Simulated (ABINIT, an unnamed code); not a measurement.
# Do two plane-wave codes agree on InP (F-43m)?, part 2 of 2

Aim: repeat a many-body step on InP (F-43m) in a second program.

ABINIT 10.8.3.22 (patched build) and the unnamed code; PBE and many-body steps on it, plane waves. Known limits of the many-body steps: not at the basis limit; exchange with frozen shells missing; mesh may overstate the screening; no spin-orbit coupling; coarse k mesh.

So far. Step 4 (ABINIT, norm-conserving, Godby-Needs plasmon pole): The gap on the mesh goes from 0.71 eV to 1.02 eV, a correction of +0.31 eV. Step 5 (unnamed code, norm-conserving, Godby-Needs plasmon pole): Against G0W0 in ABINIT (4×4×4 mesh, 42 bands, screening to 114.3 eV, Godby-Needs plasmon pole), the gap moves by −0.050 eV.

The database entry behind the starting cell differs from later determinations by our own check (0.1 to 0.3 % short, probably kX units), so it need not match the best structure at ambient conditions.

### 6. The unnamed code, PAW, contour deformation

This step: G0W0 on PBE, plane waves, PAW.

input.yaml

```yaml
crystal:
  lattice:
    - [0.0, 2.9305, 2.9305]
    - [2.9305, 0.0, 2.9305]
    - [2.9305, 2.9305, 0.0]
  atoms:
    - { symbol: In, position: [0.0, 0.0, 0.0] }
    - { symbol: P, position: [0.25, 0.25, 0.25] }
kpoints:
  mp_grid: { grid: [4, 4, 4] }
hamiltonian:
  xc: pbe
scf:
  occupations: { method: fixed }
gw:
  n_empty_bands: 33
  ecut_chi: 114.29
  qp_bands: [v2, c2]
  qp_kpoints: [[0.0, 0.0, 0.0]]
  screening: { model: contour_deformation }
```

On the command line:

```bash
> dft run input.yaml --threads 1 --pin off --max-ram 1382MiB --backend cpu --events-out ev --progress --plain --runs-dir out
```

Numbers of over 12 decimals in the logs are rounded to 6 here.

Log:

```text
[...]
Crystal: 2 atoms, lattice volume = 50.333 Å³
Basis set: ecut = 420 eV, 941 PW (Γ)
Bands: 13, of which v1, the nominal top of the filled ones, is band 9 counted from 1 (8 counted from 0)
Symmetry: 24 space group operations
[...]
k-points: 8 of 64 (time reversal used)
[...]
SCF iter   1: F=—  HF=-6353.873811 eV  |F-HF|=—  |Δ(HF+E_count)|=         —  Δρ=1.16e-3  dr2=4.53e-4  ethr=1.77e-3  ⟨swp⟩=5.1  Hψ=560  notcnv=0  defer=13
[...]
SCF iter   7: F=-6353.872468 eV  HF=-6353.872468 eV  |F-HF|=5.90e-8  |Δ(HF+E_count)|=   7.85e-7  Δρ=1.42e-5  dr2=6.64e-8  ethr=5.56e-10  ⟨swp⟩=6.0  Hψ=603  notcnv=0
SCF 1 converged in 7 iterations: F = -6353.872468 eV  dr2 = 6.64e-8
[...]
NSCF: frozen V_eff on 8 k-points
G₀W₀ screening: q 1/8
[... further progress lines ...]
[...]
SCF converged after 7 iterations
Free energy (F): -6353.872468 eV
[...]
Internal energy: -6353.872468 eV  (E = F + TS)
E sigma→0 (E₀):  -6353.872468 eV
Fermi energy:    7.040219 eV
[...]
--- Band table (eV; the first three rows and the last of 8) ---
  k-point 0: bands = [... 5 lower, -4.4819, 7.0402, 7.0402, 7.0402, 7.7423, 11.0987, 11.0987, 11.0987]
  k-point 1: bands = [... 5 lower, -3.8047, 3.5879, 6.4793, 6.4793, 8.8199, 11.8010, 11.8010, 12.3519]
  k-point 2: bands = [... 5 lower, -2.7534, 1.2902, 6.0632, 6.0632, 8.5235, 11.8195, 11.8195, 14.1325]
  k-point 7: bands = [... 5 lower, -2.0158, 1.4173, 4.0767, 4.1147, 11.3157, 11.4079, 12.5821, 13.2302]
--- G₀W₀: contour deformation, 6 samples at zero and on the imaginary axis and 2 off it, 64 q-points, 33 empty bands' worth ---
[...]
0     8      7.0402   -16.9234     1.8497   -15.0890  0.7356     7.0555     7.0555  root
     0     9      7.0402   -16.9234     1.8497   -15.0890  0.7356     7.0555     7.0555  root
     0    10      7.7423    -9.9726    -3.5735   -14.0783  0.7552     8.2946     8.2746  root
     0    11     11.0987    -7.0475    -3.9878   -11.5650  0.7483    11.6501    11.6285  root
```

Elapsed: 5.2 s, on 1 thread of Arm Neoverse V1, shared host; peak memory 0.28 GiB.

This step gave:

```yaml
g0w0_gap_on_the_points_computed: 1.219 eV
starting_gap_on_the_mesh: 0.7021 eV
z_at_the_valence_top: 0.7356
z_at_the_conduction_bottom: 0.7552
k_of_the_valence_top: 0, 0, 0
k_of_the_conduction_bottom: 0, 0, 0
gap_by_the_linearised_equation: 1.239 eV
```

Against G0W0 in ABINIT (4×4×4 mesh, 42 bands, screening to 114.3 eV, Godby-Needs plasmon pole), the gap moves by +0.198 eV.

### 7. The unnamed code, norm-conserving, contour deformation

This step: G0W0 on PBE, plane waves, norm-conserving pseudopotentials.

input.yaml, as its differences from that of step 6:

```diff
@@ -12,2 +12,3 @@
   xc: pbe
+  pseudopotentials: { kind: nc, accuracy: standard }
 scf:
@@ -20 +21,4 @@
   screening: { model: contour_deformation }
+  pair_densities: pseudo
+basis:
+  ecutwfc: 843.55
```

Log:

```text
[...]
Crystal: 2 atoms, lattice volume = 50.333 Å³
Basis set: ecut = 843.55 eV, 2741 PW (Γ)
Bands: 13, of which v1, the nominal top of the filled ones, is band 9 counted from 1 (8 counted from 0)
Symmetry: 24 space group operations
[...]
k-points: 8 of 64 (time reversal used)
[...]
k-point 7: bands = [... 5 lower, -1.8795, 1.5619, 4.2217, 4.2622, 11.4682, 11.5574, 12.7339, 13.3836]
[...]
0     8      7.1864   -14.2928     1.8016   -12.5165  0.7341     7.2117     7.2117  root
     0     9      7.1864   -14.2928     1.8016   -12.5165  0.7341     7.2117     7.2117  root
     0    10      7.8845    -7.5025    -3.5189   -11.3001  0.7525     8.1667     8.1631  root
     0    11     11.2480    -6.3762    -3.6395   -10.2187  0.7467    11.4530    11.4510  root
[key lines of the parts left out:]
SCF converged after 7 iterations
Free energy (F): -1997.024805 eV
Fermi energy:    7.186441 eV
```

Wall time 10 s (1 thread); peak memory 0.27 GiB.

This step gave:

* G0W0 gap on the points computed: 0.9514 eV
* starting gap on the mesh: 0.6980 eV
* k of the valence top: 0, 0, 0
* k of the conduction bottom: 0, 0, 0
* gap by the linearised equation: 0.9550 eV

Against G0W0 in the unnamed code (4×4×4 mesh, 42 bands, screening to 114.29 eV, contour deformation), the gap moves by −0.268 eV.

### 8. The runs together

Times are wall times on the hardware named with each run, good to a factor of about two. A run's time includes the screening step that it read.

| run | mesh | bands | screening cutoff (eV) | DFT gap (eV) | gap on the mesh (eV) | direct (eV) | ε∞ used | time |
| --- | --- | --- | --- | --- | --- | --- | --- | --- |
| ABINIT, norm-conserving, Godby-Needs plasmon pole | 4×4×4 | 42 | 114.3 | 0.709 | 1.021 | 1.021 | 42.98 | - |
| unnamed code, norm-conserving, Godby-Needs plasmon pole | 4×4×4 | 42 | 114.29 | 0.698 | 0.971 | - | 44.63 | 8.9 s |
| unnamed code, PAW, contour deformation | 4×4×4 | 42 | 114.29 | 0.702 | 1.219 | - | 43.99 | 5.2 s |
| unnamed code, norm-conserving, contour deformation | 4×4×4 | 42 | 114.29 | 0.698 | 0.951 | - | 44.63 | 10 s |

### 9. Summary of results

```yaml
abinit_norm_conserving_godby_needs_plasmon_pole: 1.021 eV
dft_norm_conserving_godby_needs_plasmon_pole: 0.971 eV
dft_paw_contour_deformation: 1.219 eV
dft_norm_conserving_contour_deformation: 0.951 eV
known_limits: not at the basis limit; exchange with frozen shells missing; mesh may overstate the screening; no spin-orbit coupling; coarse k mesh
```

**Reading.** The unnamed code, norm-conserving, Godby-Needs plasmon pole lies −0.050 eV from ABINIT, norm-conserving, Godby-Needs plasmon pole; the starts differ by −0.011 eV and the shifts by −0.039 eV. The unnamed code, PAW, contour deformation lies +0.198 eV from ABINIT, norm-conserving, Godby-Needs plasmon pole; the starts differ by −0.007 eV and the shifts by +0.205 eV. The unnamed code solves the quasiparticle equation for its root while ABINIT linearises it; linearised, the unnamed code gives 1.239 eV, +0.218 eV from ABINIT. The unnamed code, norm-conserving, contour deformation lies −0.070 eV from ABINIT, norm-conserving, Godby-Needs plasmon pole; the starts differ by −0.011 eV and the shifts by −0.058 eV. Rows with PAW differ in potentials and in the treatment of core-valence exchange; only pairs with norm-conserving files and the same frequency model test the programs themselves. The unnamed code builds its density on the GW mesh itself and its time holds the whole chain; ABINIT read a density from a denser mesh. Bands and cutoff are finite, so the gap is not at the basis limit. The miss can reach some tenths of an eV and take either sign; the mesh is an error of its own. In the G0W0 runs levels were corrected at 1 k point alone, so a gap called «on the mesh» is the least over those, and an edge elsewhere would be missed. The 4×4×4 mesh is coarse for this cell (its supercell is 17 Å along the shortest edge). The RPA ε∞ on it, from the PBE start, is 44.63; such meshes misread the long-range screening, most where the gap is narrow. The norm-conserving file of at least one element keeps a d shell over frozen s and p shells of the same row. Exchange with those shells is missing from the self-energy, an error of 0.3 to 0.9 eV in cases checked, whose sign depends on which edge lies on those atoms. The RPA ε∞ on this mesh reaches over 25; with a narrow direct gap a coarse mesh can overstate it, and the correction is then too small. The many-body steps are scalar-relativistic: spin-orbit coupling is not in them.

[Paths, hosts, dates, memory and timing lines, banners, echoed tables and standing remarks are left out of the program output.]

[Logs are printed without paths, hosts, clocks, repeated set-up lines and the standing remarks that a program may print on its own settings, such as how far it seeks lower states.]

[Runs of the session that timed out or met a known fault of the program may be left out.]

[Hosts, paths, dates, database ids (printed as entryN), source tags and the programs' standing remarks are cut or masked in the printed files.]

[G0W0 gaps are taken among the corrected bands and points alone; a level outside them can change the order at an edge.]

[Where the unnamed code stands beside ABINIT at settings called matched, ABINIT's density can come from a denser mesh and the files from another edition; pairs whose starting gaps differed by over 0.03 eV were left out, so agreement reads better than it is.]
